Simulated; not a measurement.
# H_i (8-fold void) in SiO2 (P3_221), charge −1, part 2 of 2

How does the lattice of SiO2 (P3_221) respond to H_i (8-fold void) at charge −1, and which states lie at the filling edge? The model is a cell of 72 host atoms with 1 H put in.

Plane-wave PAW DFT, PBEsol and r2SCAN; relaxation and single points of a defect supercell at fixed charge in a uniform background.

So far. Step 2 (Geometry, PBEsol): Among the atoms that came to bonding distance: Si11–H73 1.53 Å (from 2.48).

## 3. Single point

Level of this step: plane-wave PAW DFT, PBEsol; single point of a charged defect supercell on the structure relaxed with PBEsol.

The relaxed structure is kept and the sampling changed to a 2×2×2 shifted mesh. This run also reports how far each state near the gap is spread.

The sampling is now a 2×2×2 shifted mesh.

Input file qm1.point/input.yaml:

```yaml
crystal:
  checkpoint: "../qm1.relax.run"
  host: checkpoint
total_charge: -1
basis:
  ecutwfc: 420
  xc_grid: 2
hamiltonian:
  xc: pbesol
kpoints:
  mp_grid: { grid: [2, 2, 2], shift: [0.5, 0.5, 0.5] }
scf:
  occupations: { method: fermi_dirac, width: 0.01 }
  max_iter: 80
output:
  forces: true
  eigenvalues: true
  charged_corrections:
    epsilon: [2.49, 2.49, 2.52]
    static_epsilon: [4.62, 4.62, 4.85]
    defect_position: [1.0, 0.173757, 0.416667]
  eigenstates: { localisation: true }
  populations: true
  band_densities: [{ bands: [v1, v1] }, { bands: [c1, c1] }]
  write_density: true
  write_potential: true
  volumetric_format: npy
checkpoint:
  read: "../qm1.relax.run"
  write: "../qm1.point.run"
  compress: false
  write_wavefunctions: false
  write_every: 100000
```

Started as:

```
> dft run input.yaml --threads 8 --pin off --max-ram 22609MiB --backend cpu --events-out ev --progress --plain --runs-dir out
```

Numbers of over 12 decimals in the logs are rounded to 6 here.

What it wrote:

```text
[...]
crystal.checkpoint: the structure is that of <dir>, a `relax` run, at its step 13: its result, under pbesol at a charge of -1 e; 73 atoms read, 0 with a starting moment; crystal.structure_sha256 for this input is
[...]
Crystal: 73 atoms, lattice volume = 922.944 Å³
Basis set: ecut = 420 eV, 18049 PW (Γ), exchange–correlation on 144×144×150 points (8 copies of the dense FFT grid, shifted against one another)
Bands: 266, of which v1, the nominal top of the filled ones, is band 193 counted from 1 (192 counted from 0)
Symmetry: 1 space group operations
[...]
k-points: 4 of 8 (time reversal used)
[...]
Stability of the state it starts from, as read at its close in the unpolarized treatment: not read negative (Ritz values of 1 − χ₀K, real part plus size of imaginary part, from 1.1 to 1.2, by its mixing steps under no symmetry)
[...]
iter 1 solved again at ethr=3.09e-7 eV; its pass at ethr=3.10e-3 eV (dr2=1.19e-3 eV) is discarded
[...]
SCF iter   5: F=-41926.574996 eV  HF=-41926.574996 eV  |F-HF|=1.93e-8  |Δ(HF+E_count)|=   1.19e-7  Δρ=2.55e-6  dr2=4.83e-8  ethr=2.59e-11  ⟨swp⟩=11.8  Hψ=7026  notcnv=0
SCF 1 converged in 5 iterations: F = -41926.574996 eV  dr2 = 4.83e-8
[...]
SCF converged after 5 iterations
Free energy (F): -41926.574996 eV
[...]
Internal energy: -41926.574996 eV  (E = F + TS)
E sigma→0 (E₀):  -41926.574996 eV
Fermi energy:    6.459416 eV
[...]
--- Forces (eV/Å), atoms counted from 1 ---
  atom   1  Si    -0.00407718    -0.00156737    -0.00031671
  atom   2  Si    -0.00003622    -0.00168515     0.00137799
  [... 1 atom left out ...]
  atom   4  O     -0.00960824     0.00452752    -0.00151863
  [... 2 atoms left out ...]
  atom   7  O     -0.01165845     0.00436060     0.01368929
  [... 3 atoms left out ...]
  atom  11  Si     0.02259777     0.00031128    -0.00113661
  [... 3 atoms left out ...]
  atom  15  O     -0.00018181    -0.00022137    -0.01145919
  [... 23 atoms left out ...]
  atom  39  Si    -0.00131757     0.00132180    -0.00287510
  [... 3 atoms left out ...]
  atom  43  O      0.00227275     0.00039993     0.00509617
  [... 1 atom left out ...]
  atom  45  O      0.00591113    -0.00024863    -0.00000968
  [... 7 atoms left out ...]
  atom  53  O      0.01106020     0.00022532    -0.00384770
  [... 5 atoms left out ...]
  atom  59  O      0.00038871     0.00684779    -0.00236952
  [... 13 atoms left out ...]
  atom  73  H     -0.00250458    -0.00355793    -0.01210190
  max |Σ_I F_I| component: 5.40e-5 eV/Å
[...]
F Makov-Payne    = n/a  (the rows are of the electrons' constant alone; dft place-levels tells what screens the charge)
[...]
--- Band table (eV) ---
[...]
[... further k-points left out ...]
--- Löwdin populations: 73 sites ---
  site symbol       q [e]
     0     Si      2.2391
     1     Si      2.2404
  [... 1 atom left out ...]
     3      O      6.7713
  [... 2 atoms left out ...]
     6      O      6.7843
  [... 3 atoms left out ...]
    10     Si      2.5190
  [... 3 atoms left out ...]
    14      O      6.7761
  [... 23 atoms left out ...]
    38     Si      2.2398
  [... 3 atoms left out ...]
    42      O      6.7783
  [... 1 atom left out ...]
    44      O      6.7750
  [... 7 atoms left out ...]
    52      O      6.7727
  [... 5 atoms left out ...]
    58      O      6.7738
  [... 13 atoms left out ...]
    72      H      1.2558
  spilling = 0.013734 (of n_electrons = 386.000000)
--- Band densities, each state counted as filled ---
  window                                       electrons  max residual (eV)  cut levels
  bands: [v1, v1]                               2.000000             2.5e-9           0
  bands: [c1, c1]                               2.000000             2.4e-4           0
```

The job ended after 42 s (8 threads of Arm Neoverse V2, shared host; peak memory 4.4 GiB).

In the SCF lines HF is the Harris–Foulkes energy and dr2 the Hartree energy of the density residual, in eV; the loop may stop once dr2 is under the threshold and the program's other checks hold. Hψ counts applications of the Hamiltonian.

Under PBEsol at a 2×2×2 shifted mesh the largest force component on this structure is 0.02 eV/Å.

States next to the filling edge at the first k-point, on the run's own zero (eigenstates.tsv). The participation number counts the atoms that a state is spread over, of 73; bands count from 0.

```csv
spin,band,energy (eV),occupation,participation,largest share on,share
both,187,2.171,2.00,37.5,O54,0.07
both,188,2.217,2.00,21.9,O51,0.13
both,189,2.501,2.00,6.4,O5,0.32
both,190,2.731,2.00,3.5,O17,0.51
both,191,3.066,2.00,3.1,O17,0.53
both,192,4.463,2.00,3.6,H73,0.48
both,193,8.834,0.00,63.8,O60,0.03
both,194,9.463,0.00,54.7,O32,0.03
both,195,9.539,0.00,53.0,O14,0.04
both,196,9.738,0.00,53.8,O70,0.04
both,197,10.141,0.00,54.5,O51,0.03
```

Under PBEsol at the first k-point of a 2×2×2 shifted mesh, the highest filled state is spread over 4 of 73 atoms, and the lowest empty one, 4.37 eV above it, is spread over 64 of 73 atoms.

Löwdin populations of the atoms near the centre, and their excess over far atoms of the same element, which can also hold differences between inequivalent host sites (the log counts sites from 0):

```
atom  distance from the centre (Å)  electrons  excess
 H73                          0.59      1.256       -
Si11                          2.07      2.519   0.276
 O59                          2.33      6.774  -0.004
 O45                          2.34      6.775  -0.003
Si39                          2.42      2.240  -0.004
  O7                          2.45      6.784   0.007
  O4                          2.49      6.771  -0.006
 O53                          2.54      6.773  -0.005
```

Smooth density of the highest filled band in the ab plane at fractional z = 0.417, through the centre, with atoms of O and H within 0.45 Å of it.

Ten steps, logarithmic in the rise over the least value, from '_' (0.00 Å⁻³) to '@' (0.69 Å⁻³), each cell a mean:
```
________________....________________________..::________
____________________________________________....________
________________________________________....____________
________________________________________________________
________________________________________________________
________________________________________________________
________________________________________________________
________________________________________________________
________________________________________________________
____________________......______________________________
__________________::----::..____________________________
________________..++**==::..____________________________
____________::--==####==..______________________________
__________..==####==--..________________________________
__________..==**++______________________________________
..::------....::..______________________________________
--==******==::________________________________________..
++##%%%%##++::______________________________________..--
##@@@@%%**--..____....____________________________..::==
##%%%%**----==::--::..____________________________..--++
****++::--**++====::..__________________________..::--++
----....==++::----::______________________________..::--
..____..::....::..__________________________________....
________________________________________________________
```
Columns run along a (9.9 Å), rows up along b (9.9 Å). Atoms in or near the plane, at fractional coordinates: O at (0.31, 0.44), O at (0.22, 0.14), O at (0.30, 0.93), O at (0.20, 0.64), O at (0.80, 0.43), O at (0.71, 0.14), O at (0.79, 0.92), O at (0.71, 0.63), H at (0.06, 0.22).

Smooth density of the lowest empty band in the ab plane at fractional z = 0.417, through the centre, with atoms of O and H within 0.45 Å of it.

Ten steps, logarithmic in the rise over the least value, from '0' (0.01 × 1e-2 Å⁻³) to '9' (2.50 × 1e-2 Å⁻³), each cell a mean:
```
3344443256412344455544652123
4445542797323444555359962234
4445424785234444554179943444
4444421322444444543145345554
4444432134554445554333466554
4455442234554455555554555554
5554323313444555555433234555
5443268623444455553577334555
4431589613444444424898245555
4321565223333343315874355544
3310111221112233202324443333
3322233135510233333444232123
3333442488610233455534874023
3333321576301234455438973133
3222200221112234454247742333
2111221112222234444213234433
1124432222222234444433454432
1466541121112334445443344321
4676521210012334444333123322
4654213430123344432577313322
3321025520233343314897234432
1100145302333333205874344432
1111111112223333202334544322
2223333211112333333454321122
```
Columns run along a (9.9 Å), rows up along b (9.9 Å). Atoms in or near the plane, at fractional coordinates: O at (0.31, 0.44), O at (0.22, 0.14), O at (0.30, 0.93), O at (0.20, 0.64), O at (0.80, 0.43), O at (0.71, 0.14), O at (0.79, 0.92), O at (0.71, 0.63), H at (0.06, 0.22).

Electrostatic potential energy in the ab plane at fractional z = 0.417, through the centre, with atoms of O and H within 0.45 Å of it. With pseudopotentials it is smooth inside the atoms' cores, unlike the true potential.

Ten even steps from '_' (-35 eV) to '@' (11 eV), each cell a mean:
```
@@@@@@@@%%##**++..__==@@@@@@@@@@@@@@%%##**==....**@@@@@@
@@@@@@@@%%##**..____**@@@@@@@@@@@@%%%%##++____..##@@@@@@
@@@@@@@@%%%%**::..++%%@@@@@@@@@@@@@@%%%%==__..++%%@@@@@@
@@@@@@@@@@@@%%####%%%%@@@@@@@@@@@@@@@@%%##++**%%%%@@@@@@
@@@@@@@@@@%%%%######%%@@@@@@@@@@@@@@@@%%####**##%%@@@@@@
@@@@@@@@@@%%##****##%%@@@@@@@@@@@@@@%%%%******##%%@@@@@@
@@@@@@@@%%##++++##%%@@@@@@@@@@@@@@@@%%##**++##%%@@@@@@@@
@@@@@@@@##::__::%%@@@@@@@@@@@@@@@@@@%%==..::##@@@@@@@@@@
@@@@@@%%--____==%%@@@@@@@@@@@@@@@@@@++____--%%@@@@@@@@@@
@@@@@@%%::..==##%%%%@@@@@@@@@@@@@@@@==..::**%%%%@@@@@@@@
@@@@@@@@##########%%@@@@@@@@@@@@@@@@##**######%%@@@@@@@@
@@@@@@@@%%##******==**@@@@@@@@@@@@@@%%##********##@@@@@@
@@@@@@@@%%####==____--@@@@@@@@@@@@@@%%##**==..__==@@@@@@
@@@@@@@@%%%%**..____**@@@@@@@@@@@@%%%%##**..____**@@@@@@
@@@@@@@@@@%%##::::**@@@@@@@@@@@@@@@@%%%%**::..++%%@@@@@@
@@@@@@@@@@%%######%%@@@@@@@@@@@@@@@@@@%%%%####%%%%@@@@@@
@@@@@@@@%%##****##%%@@@@@@@@@@@@@@@@@@%%%%####%%%%@@@@@@
@@%%##%%%%++==++##%%@@@@@@@@@@@@@@@@@@%%######%%@@@@@@@@
%%====%%##++++**%%@@@@@@@@@@@@@@@@@@%%##**++##%%@@@@@@@@
%%##%%%%%%++::::**@@@@@@@@@@@@@@@@@@%%--__..**@@@@@@@@@@
@@@@@@@@%%::__::##@@@@@@@@@@@@@@@@@@++____..##%%@@@@@@@@
@@@@@@@@##----**%%%%@@@@@@@@@@@@@@@@--__::**%%%%@@@@@@@@
@@@@@@@@@@%%######%%@@@@@@@@@@@@@@@@##******##%%%%@@@@@@
@@@@@@@@@@%%##******%%@@@@@@@@@@@@@@%%##******##%%@@@@@@
```
Columns run along a (9.9 Å; values clipped at the 3rd and 97th percentile), rows up along b (9.9 Å). Atoms in or near the plane, at fractional coordinates: O at (0.31, 0.44), O at (0.22, 0.14), O at (0.30, 0.93), O at (0.20, 0.64), O at (0.80, 0.43), O at (0.71, 0.14), O at (0.79, 0.92), O at (0.71, 0.63), H at (0.06, 0.22).

## 4. Single point, r2SCAN

r2SCAN on the same structure is run to see how far the result rests on the functional, though not on the errors that semilocal functionals share; the sampling changes too, to one point at (¼, ¼, ¼), so differences hold both changes. This run also reports how far each state near the gap is spread.

The sampling is now one point at (¼, ¼, ¼).

qm1.r2scan/input.yaml, as its differences from qm1.point/input.yaml of step 3:

```diff
@@ -5,8 +5,8 @@
 basis:
-  ecutwfc: 420
+  ecutwfc: 500
   xc_grid: 2
 hamiltonian:
-  xc: pbesol
+  xc: r2scan
 kpoints:
-  mp_grid: { grid: [2, 2, 2], shift: [0.5, 0.5, 0.5] }
+  mp_grid: { grid: [1, 1, 1], shift: [0.25, 0.25, 0.25] }
 scf:
@@ -27,5 +27,5 @@
   volumetric_format: npy
+  elf: true
 checkpoint:
-  read: "../qm1.relax.run"
-  write: "../qm1.point.run"
+  write: "../qm1.r2scan.run"
   compress: false
```

What it wrote:

```text
[...]
Crystal: 73 atoms, lattice volume = 922.944 Å³
Basis set: ecut = 500 eV, 23415 PW (Γ), exchange–correlation on 150×150×160 points (8 copies of the dense FFT grid, shifted against one another)
Bands: 266, of which v1, the nominal top of the filled ones, is band 193 counted from 1 (192 counted from 0)
Symmetry: 1 space group operations
[...]
k-points: 1
[...]
SCF iter   1: F=—  HF=-42728.238843 eV  |F-HF|=—  |Δ(HF+E_count)|=         —  Δρ=6.67e-3  dr2=4.59e-1  dr2_τ=5.87e0  ethr=1.77e-3  ⟨swp⟩=6.0  Hψ=1193  notcnv=0  defer=35
[...]
SCF iter   9: F=-42730.208208 eV  HF=-42730.208208 eV  |F-HF|=4.05e-9  |Δ(HF+E_count)|=   9.40e-9  Δρ=1.75e-6  dr2=2.73e-8  dr2_τ=3.22e-9  ethr=2.59e-11  ⟨swp⟩=20.0  Hψ=2439  notcnv=0
SCF 1 converged in 9 iterations: F = -42730.208208 eV  dr2 = 2.73e-8
[...]
SCF converged after 9 iterations
Free energy (F): -42730.208208 eV
[...]
atom  73  H      0.23956872     0.05489909     0.09018232
  max |Σ_I F_I| component: 2.76e-3 eV/Å
[...]
--- Band table (eV) ---
[...]
--- Löwdin populations: 73 sites ---
  site symbol       q [e]
     0     Si      2.1454
     1     Si      2.1476
  [... 1 atom left out ...]
     3      O      6.8193
[...]
6      O      6.8322
[...]
10     Si      2.4183
[...]
14      O      6.8236
[...]
38     Si      2.1450
  [... 3 atoms left out ...]
    42      O      6.8265
  [... 1 atom left out ...]
    44      O      6.8233
  [... 7 atoms left out ...]
    52      O      6.8208
  [... 5 atoms left out ...]
    58      O      6.8221
  [... 13 atoms left out ...]
    72      H      1.2846
  spilling = 0.013515 (of n_electrons = 386.000000)
--- Band densities, each state counted as filled ---
  window                                       electrons  max residual (eV)  cut levels
  bands: [v1, v1]                               2.000000             2.5e-9           0
  bands: [c1, c1]                               2.000000             1.6e-4           0
[key lines of the parts left out:]
Fermi energy:    6.702854 eV
```

Run time: 20 s. Hardware: 8 threads; peak memory 2.2 GiB; 2.4 min of CPU time.

Under r2SCAN at one point at (¼, ¼, ¼) the largest force component on this structure is 0.25 eV/Å, so it isn't at rest in these settings.

Under r2SCAN at one point at (¼, ¼, ¼), the highest filled state is spread over 3 of 73 atoms, and the lowest empty one, 5.08 eV above it, is spread over 63 of 73 atoms.

Smooth density of the highest filled band in the ab plane at fractional z = 0.417, through the centre, with atoms of O and H within 0.45 Å of it.

Ten steps, logarithmic in the rise over the least value, from '_' (0.00 Å⁻³) to '@' (0.71 Å⁻³), each cell a mean:
```
________________....________________________....________
____________________________________________....________
________________________________________....____________
________________________________________________________
________________________________________________________
________________________________________________________
________________________________________________________
________________________________________________________
________________________________________________________
____________________......______________________________
__________________::----::..____________________________
________________..++**==::..____________________________
____________::----####==..______________________________
__________..==####==--..________________________________
__________..==**++______________________________________
..::------....::..______________________________________
--==******==..________________________________________..
++##%%%%##++::______________________________________..--
##@@@@%%**--..____....____________________________..::==
##%%%%**----==::--::..____________________________..--++
****++::--**======::..____________________________::--++
----....==++::----::______________________________..::--
..____..::....::..__________________________________....
________________________________________________________
```
Columns run along a (9.9 Å), rows up along b (9.9 Å). Atoms in or near the plane, at fractional coordinates: O at (0.31, 0.44), O at (0.22, 0.14), O at (0.30, 0.93), O at (0.20, 0.64), O at (0.80, 0.43), O at (0.71, 0.14), O at (0.79, 0.92), O at (0.71, 0.63), H at (0.06, 0.22).

## 5. Summary of results

| Quantity | Value |
| --- | --- |
| charge | −1 |
| total moment | none, the run has no spin polarisation |
| energy gained in the first finished relaxation of this state as set up | 5.69 eV, from the start as set up |
| largest displacement from the places given at the start (PBEsol) | 0.59 Å |
| neighbours of H73 (PBEsol) | Si 1.53, O 2.22, O 2.25, O 2.34, O 2.50, O 2.51 Å |
| highest filled state at the first k-point (PBEsol, 2×2×2 shifted mesh) | spread over 4 of 73 atoms |
| lowest empty state at the first k-point (PBEsol, 2×2×2 shifted mesh) | 4.37 eV above it, spread over 64 of 73 atoms |
| highest filled state at the first k-point (r2SCAN, one point at (¼, ¼, ¼)) | spread over 3 of 73 atoms |
| lowest empty state at the first k-point (r2SCAN, one point at (¼, ¼, ¼)) | 5.08 eV above it, spread over 63 of 73 atoms |

What this shows: At charge −1 the cell relaxes by 5.69 eV from its start (a figure that depends in part on that start) in its first finished relaxation; after the last one (PBEsol) atoms stand up to 0.59 Å from the places given at the start; at the first k-point (PBEsol, 2×2×2 shifted mesh) the highest filled state is spread over 4 of 73 atoms and the lowest empty one lies 4.37 eV above it. The energy fell by 5.687 eV from the randomly displaced start; against the sites as typed, H73 ends farthest off, by 0.59 Å, once the mean shift is taken out. Limits (PBEsol results): PBEsol makes the gap too small and tends to spread out bound carriers.

[Logs are printed without paths, hosts, clocks, repeated set-up lines and the standing remarks that a program may print on its own settings, such as how far it seeks lower states.]

[Hosts, paths, dates, database ids (printed as entryN), source tags and the programs' standing remarks are cut or masked in the printed files.]

[A defect's name tells the site on which it was built; relaxed atoms can leave that site.]

[For some hosts the program warned that the k-mesh of the response run may be too coarse for force constants and the static dielectric constant; such warnings are not shown here.]
